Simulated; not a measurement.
# Collinear magnetic orders of LiGdO2, part 2 of 2

A self-consistent run ends on one state, which hangs on the start. Several orders of LiGdO2 are therefore started and their energies compared.

Plane-wave spin-polarised DFT; first run at PBEsol with U = 7.8 eV on Gd f; each input names its own settings.

So far. Step 2 (Run 1 (ferro ++)): The run ends ferromagnetic, with moments up to 6.85 μB. Step 3 (Run 2 (antiferro +−)): The run ends antiferromagnetic, with moments up to 6.85 μB, 0.236 meV an atom below the first run in free energy.

In doubt: couplings from runs with rigid moments are approximate, which bears on exchange couplings and what follows from them.

**4. Start 3: antiferro q=(0,1/2,0) +−−+**

Level of this step: PBEsol with U = 7.8 eV on Gd f; plane-wave spin-polarised DFT, collinear, default PAW files, self-consistent single point.

Wavevectors q are in fractions of the reciprocal vectors of the first cell as typed.

This order needs a doubled cell of 16 atoms.

File input.yaml:

```yaml
crystal:
  lattice:
    - [-2.261999, 2.261999, 5.312363]
    - [4.523998, -4.523998, 10.624726]
    - [2.261999, 2.261999, -5.312363]
  atoms:
    - { symbol: Li, position: [0.5, 0.25, 0.0] }
    - { symbol: Li, position: [0.5, 0.75, 0.0] }
    - { symbol: Li, position: [0.25, 0.375, 0.5] }
    - { symbol: Li, position: [0.25, 0.875, 0.5] }
    - { symbol: Gd, position: [0.0, 0.0, 0.0], spin: 7.0 }
    - { symbol: Gd, position: [0.0, 0.5, 0.0], spin: -7.0 }
    - { symbol: Gd, position: [0.75, 0.125, 0.5], spin: -7.0 }
    - { symbol: Gd, position: [0.75, 0.625, 0.5], spin: 7.0 }
    - { symbol: O, position: [0.777347, 0.3886735, 0.0] }
    - { symbol: O, position: [0.777347, 0.8886735, 0.0] }
    - { symbol: O, position: [0.222653, 0.1113265, 0.0] }
    - { symbol: O, position: [0.222653, 0.6113265, 0.0] }
    - { symbol: O, position: [0.972653, 0.2363265, 0.5] }
    - { symbol: O, position: [0.972653, 0.7363265, 0.5] }
    - { symbol: O, position: [0.527347, 0.0136735, 0.5] }
    - { symbol: O, position: [0.527347, 0.5136735, 0.5] }
magnetization:
  spin_polarized: true
kpoints:
  mp_grid: { grid: [8, 4, 8] }
hamiltonian:
  xc: pbesol
  hubbard:
    sites: [{ species: Gd, l: f, u_eff: 7.8 }]
    projectors: ortho-atomic
scf:
  occupations: { method: fermi_dirac, width: 0.02 }
  lower_state_search: "off"
checkpoint:
  write: ground.run
  compress: false
  write_wavefunctions: false
  write_every: 100000
```

The run is started by

```console
$ dft run input.yaml --threads 4 --pin off --max-ram 8192MiB --backend cpu --events-out ev --progress --plain --runs-dir out
```

Numbers of over 12 decimals in the logs are rounded to 6 here.

Log:

```text
[...]
Crystal: 16 atoms, lattice volume = 217.452 Å³
Basis set: ecut = 420 eV, 4247 PW (Γ)
Bands: 96, of which v1, the nominal top of the filled ones, is band 66 counted from 1 (65 counted from 0)
Symmetry: 4 space group operations
[...]
k-points: 78 of 256
[...]
Starting moments: Σ|m| = 28 μB on 4 of 16 sites
[...]
Free energy (F): -42234.495953 eV
[...]
Internal energy: -42234.495953 eV  (E = F + TS)
E sigma→0 (E₀):  -42234.495953 eV
Fermi energy:    9.694435 eV
[...]
Occupation matrices written to <dir>
[key lines of the parts left out:]
SCF converged after 15 iterations
Magnetization: 0.0000 μB (66.0000 up, 66.0000 down)
```

Run time: 50 s. Hardware: 4 threads of Arm Neoverse V1, shared host; peak memory 2.7 GiB.

Site moment by atom:

| atom | site moment (μB) |
| --- | --- |
| Li1 | 0.00 |
| Li2 | 0.00 |
| Li3 | 0.00 |
| Li4 | 0.00 |
| Gd5 | 6.85 |
| Gd6 | -6.85 |
| Gd7 | -6.85 |
| Gd8 | 6.85 |
| O9 | 0.01 |
| O10 | -0.01 |
| O11 | 0.01 |
| O12 | -0.01 |
| O13 | 0.01 |
| O14 | -0.01 |
| O15 | -0.01 |
| O16 | 0.01 |

The run ends antiferromagnetic, with moments up to 6.85 μB, 0.285 meV an atom below the first run in free energy.

**5. Start 4: antiferro q=(0,0,1/2) +−+−**

The density is converged from the given moments; the state reached depends on that start.

This order needs a doubled cell of 16 atoms.

This run holds the same structure in another cell (b 12.402 → 6.201 Å, c 6.201 → 12.402 Å).

input.yaml, the sections that differ from step 4:

```yaml
crystal:
  lattice:
    - [-2.261999, 2.261999, 5.312363]
    - [2.261999, -2.261999, 5.312363]
    - [4.523998, 4.523998, -10.624726]
  atoms:
    - { symbol: Li, position: [0.5, 0.5, 0.0] }
    - { symbol: Li, position: [0.5, 0.5, 0.5] }
    - { symbol: Li, position: [0.25, 0.75, 0.25] }
    - { symbol: Li, position: [0.25, 0.75, 0.75] }
    - { symbol: Gd, position: [0.0, 0.0, 0.0], spin: 7.0 }
    - { symbol: Gd, position: [0.0, 0.0, 0.5], spin: -7.0 }
    - { symbol: Gd, position: [0.75, 0.25, 0.25], spin: 7.0 }
    - { symbol: Gd, position: [0.75, 0.25, 0.75], spin: -7.0 }
    - { symbol: O, position: [0.777347, 0.777347, 0.0] }
    - { symbol: O, position: [0.777347, 0.777347, 0.5] }
    - { symbol: O, position: [0.222653, 0.222653, 0.0] }
    - { symbol: O, position: [0.222653, 0.222653, 0.5] }
    - { symbol: O, position: [0.972653, 0.472653, 0.25] }
    - { symbol: O, position: [0.972653, 0.472653, 0.75] }
    - { symbol: O, position: [0.527347, 0.027347, 0.25] }
    - { symbol: O, position: [0.527347, 0.027347, 0.75] }
kpoints:
  mp_grid: { grid: [8, 8, 4] }
# magnetization, hamiltonian, scf, checkpoint: as in step 4
```

Log:

```text
[...]
Crystal: 16 atoms, lattice volume = 217.452 Å³
Basis set: ecut = 420 eV, 4231 PW (Γ)
Bands: 96, of which v1, the nominal top of the filled ones, is band 66 counted from 1 (65 counted from 0)
Symmetry: 4 space group operations
[...]
k-points: 86 of 256
[...]
Starting moments: Σ|m| = 28 μB on 4 of 16 sites
[...]
Free energy (F): -42234.496702 eV
[...]
Internal energy: -42234.496702 eV  (E = F + TS)
E sigma→0 (E₀):  -42234.496702 eV
Fermi energy:    9.694321 eV
[...]
Occupation matrices written to <dir>
[key lines of the parts left out:]
SCF converged after 15 iterations
Magnetization: 0.0000 μB (66.0000 up, 66.0000 down)
```

It took 56 s on 4 threads; peak memory 2.9 GiB.

The run ends antiferromagnetic, with moments up to 6.85 μB, 0.332 meV an atom below the first run in free energy.

**6. Ranking**

Lowest of the starts tried; no proof of the ground state. Ranking, by row:

| typed order | final state | order kept | energy over the lowest (meV an atom) | energy (meV a magnetic atom) | largest moment (μB) | net moment (μB a cell) | atoms |
| --- | --- | --- | --- | --- | --- | --- | --- |
| antiferro q=(0,0,1/2) +-+- | antiferromagnetic | yes | 0 | 0 | 6.849 | 0 | 16 |
| antiferro q=(0,1/2,0) +--+ | antiferromagnetic | yes | 0.047 | 0.187 | 6.847 | 0 | 16 |
| antiferro +- | antiferromagnetic | yes | 0.097 | 0.387 | 6.846 | 0 | 8 |
| ferro ++ | ferromagnetic | yes | 0.332 | 1.329 | 6.847 | 14 | 8 |

**7. Against a Heisenberg model**

Couplings from a run on the lowest state (rigid moments), the nearest shells, then any above a tenth of the largest J:

| pair | distance (Å) | mean J (meV) | range within the shell (meV) |
| --- | --- | --- | --- |
| Gd–Gd | 3.49 | -0.203 | 0.0064 |
| Gd–Gd | 4.52 | -0.110 | 0 |
| Gd–Gd | 5.71 | 0.00177 | 0 |
| Gd–Gd | 6.20 | -2.2e-4 | 0 |
| Gd–Gd | 6.40 | 8.9e-4 | 0 |
| Gd–Gd | 7.29 | -3.8e-4 | 0 |
| Gd–Gd | 8.28 | -1.1e-4 | 0 |
| Gd–Gd | 8.58 | 1.0e-5 | 0 |

With E = −Σ J e·e over ordered pairs, summed pair by pair out to 10.62 Å, the orders cost (meV a magnetic atom):

| typed order | self-consistent | from the couplings |
| --- | --- | --- |
| antiferro q=(0,0,1/2) +-+- | 0.0 | 0.0 |
| antiferro q=(0,1/2,0) +--+ | 0.2 | 0.1 |
| antiferro +- | 0.4 | 0.1 |
| ferro ++ | 1.3 | 1.7 |

**8. What came out**

* lowest state found: antiferromagnetic (typed antiferro q=(0,0,1/2) +−+−)
* largest site moment in that state: 6.85 μB
* net moment a cell in that state: 0 μB
* next state: antiferromagnetic, 0.187 meV a magnetic atom higher

**Reading.** Of the runs that finished, the antiferromagnetic state from the start «antiferro q=(0,0,1/2) +−+−» lies lowest, with moments up to 6.85 μB, 0.19 meV a magnetic atom below the next, another antiferromagnetic state. The two lowest states lie so close that the mesh, the functional or spin–orbit coupling could swap them. The moments on Gd change by no more than 1 % between the orders, so they keep their size. A coupling run on the lowest state with moments reads a negative rotation (-0.71 meV a cell at q = (0.00, 0.00, 0.40) of its cell, a point of a coarse mesh), so another order, collinear or not, may lie lower; for orders in the ranking the self-consistent energies outweigh this reading. The couplings rank the orders as the self-consistent runs do; the largest miss is 0.366 meV, on an order at 1.33 meV.

**Limits.** Only 4 distinct collinear end states were compared; further patterns, canted and longer-period orders are not in the ranking. The cell is a computed entry of a database, at its computed volume; whether it is the phase that this substance takes at low temperature was not checked, so the results belong to this structure alone. The program's own search for lower states was off in the run that this rests on. The 4f shell is half filled, so it carries no orbital moment to first order.

[Logs and program files are shortened in this print: banners, set-up blocks, solver, clock and traceback lines can be left out without a mark of their own.]

[Logs are printed without paths, hosts, clocks, repeated set-up lines and the standing remarks that a program may print on its own settings, such as how far it seeks lower states.]

[Hosts, paths, dates, database ids (printed as entryN), source tags and the programs' standing remarks are cut or masked in the printed files.]

[Where a cell is said to come from a database of computed structures, the database is the Materials Project.]
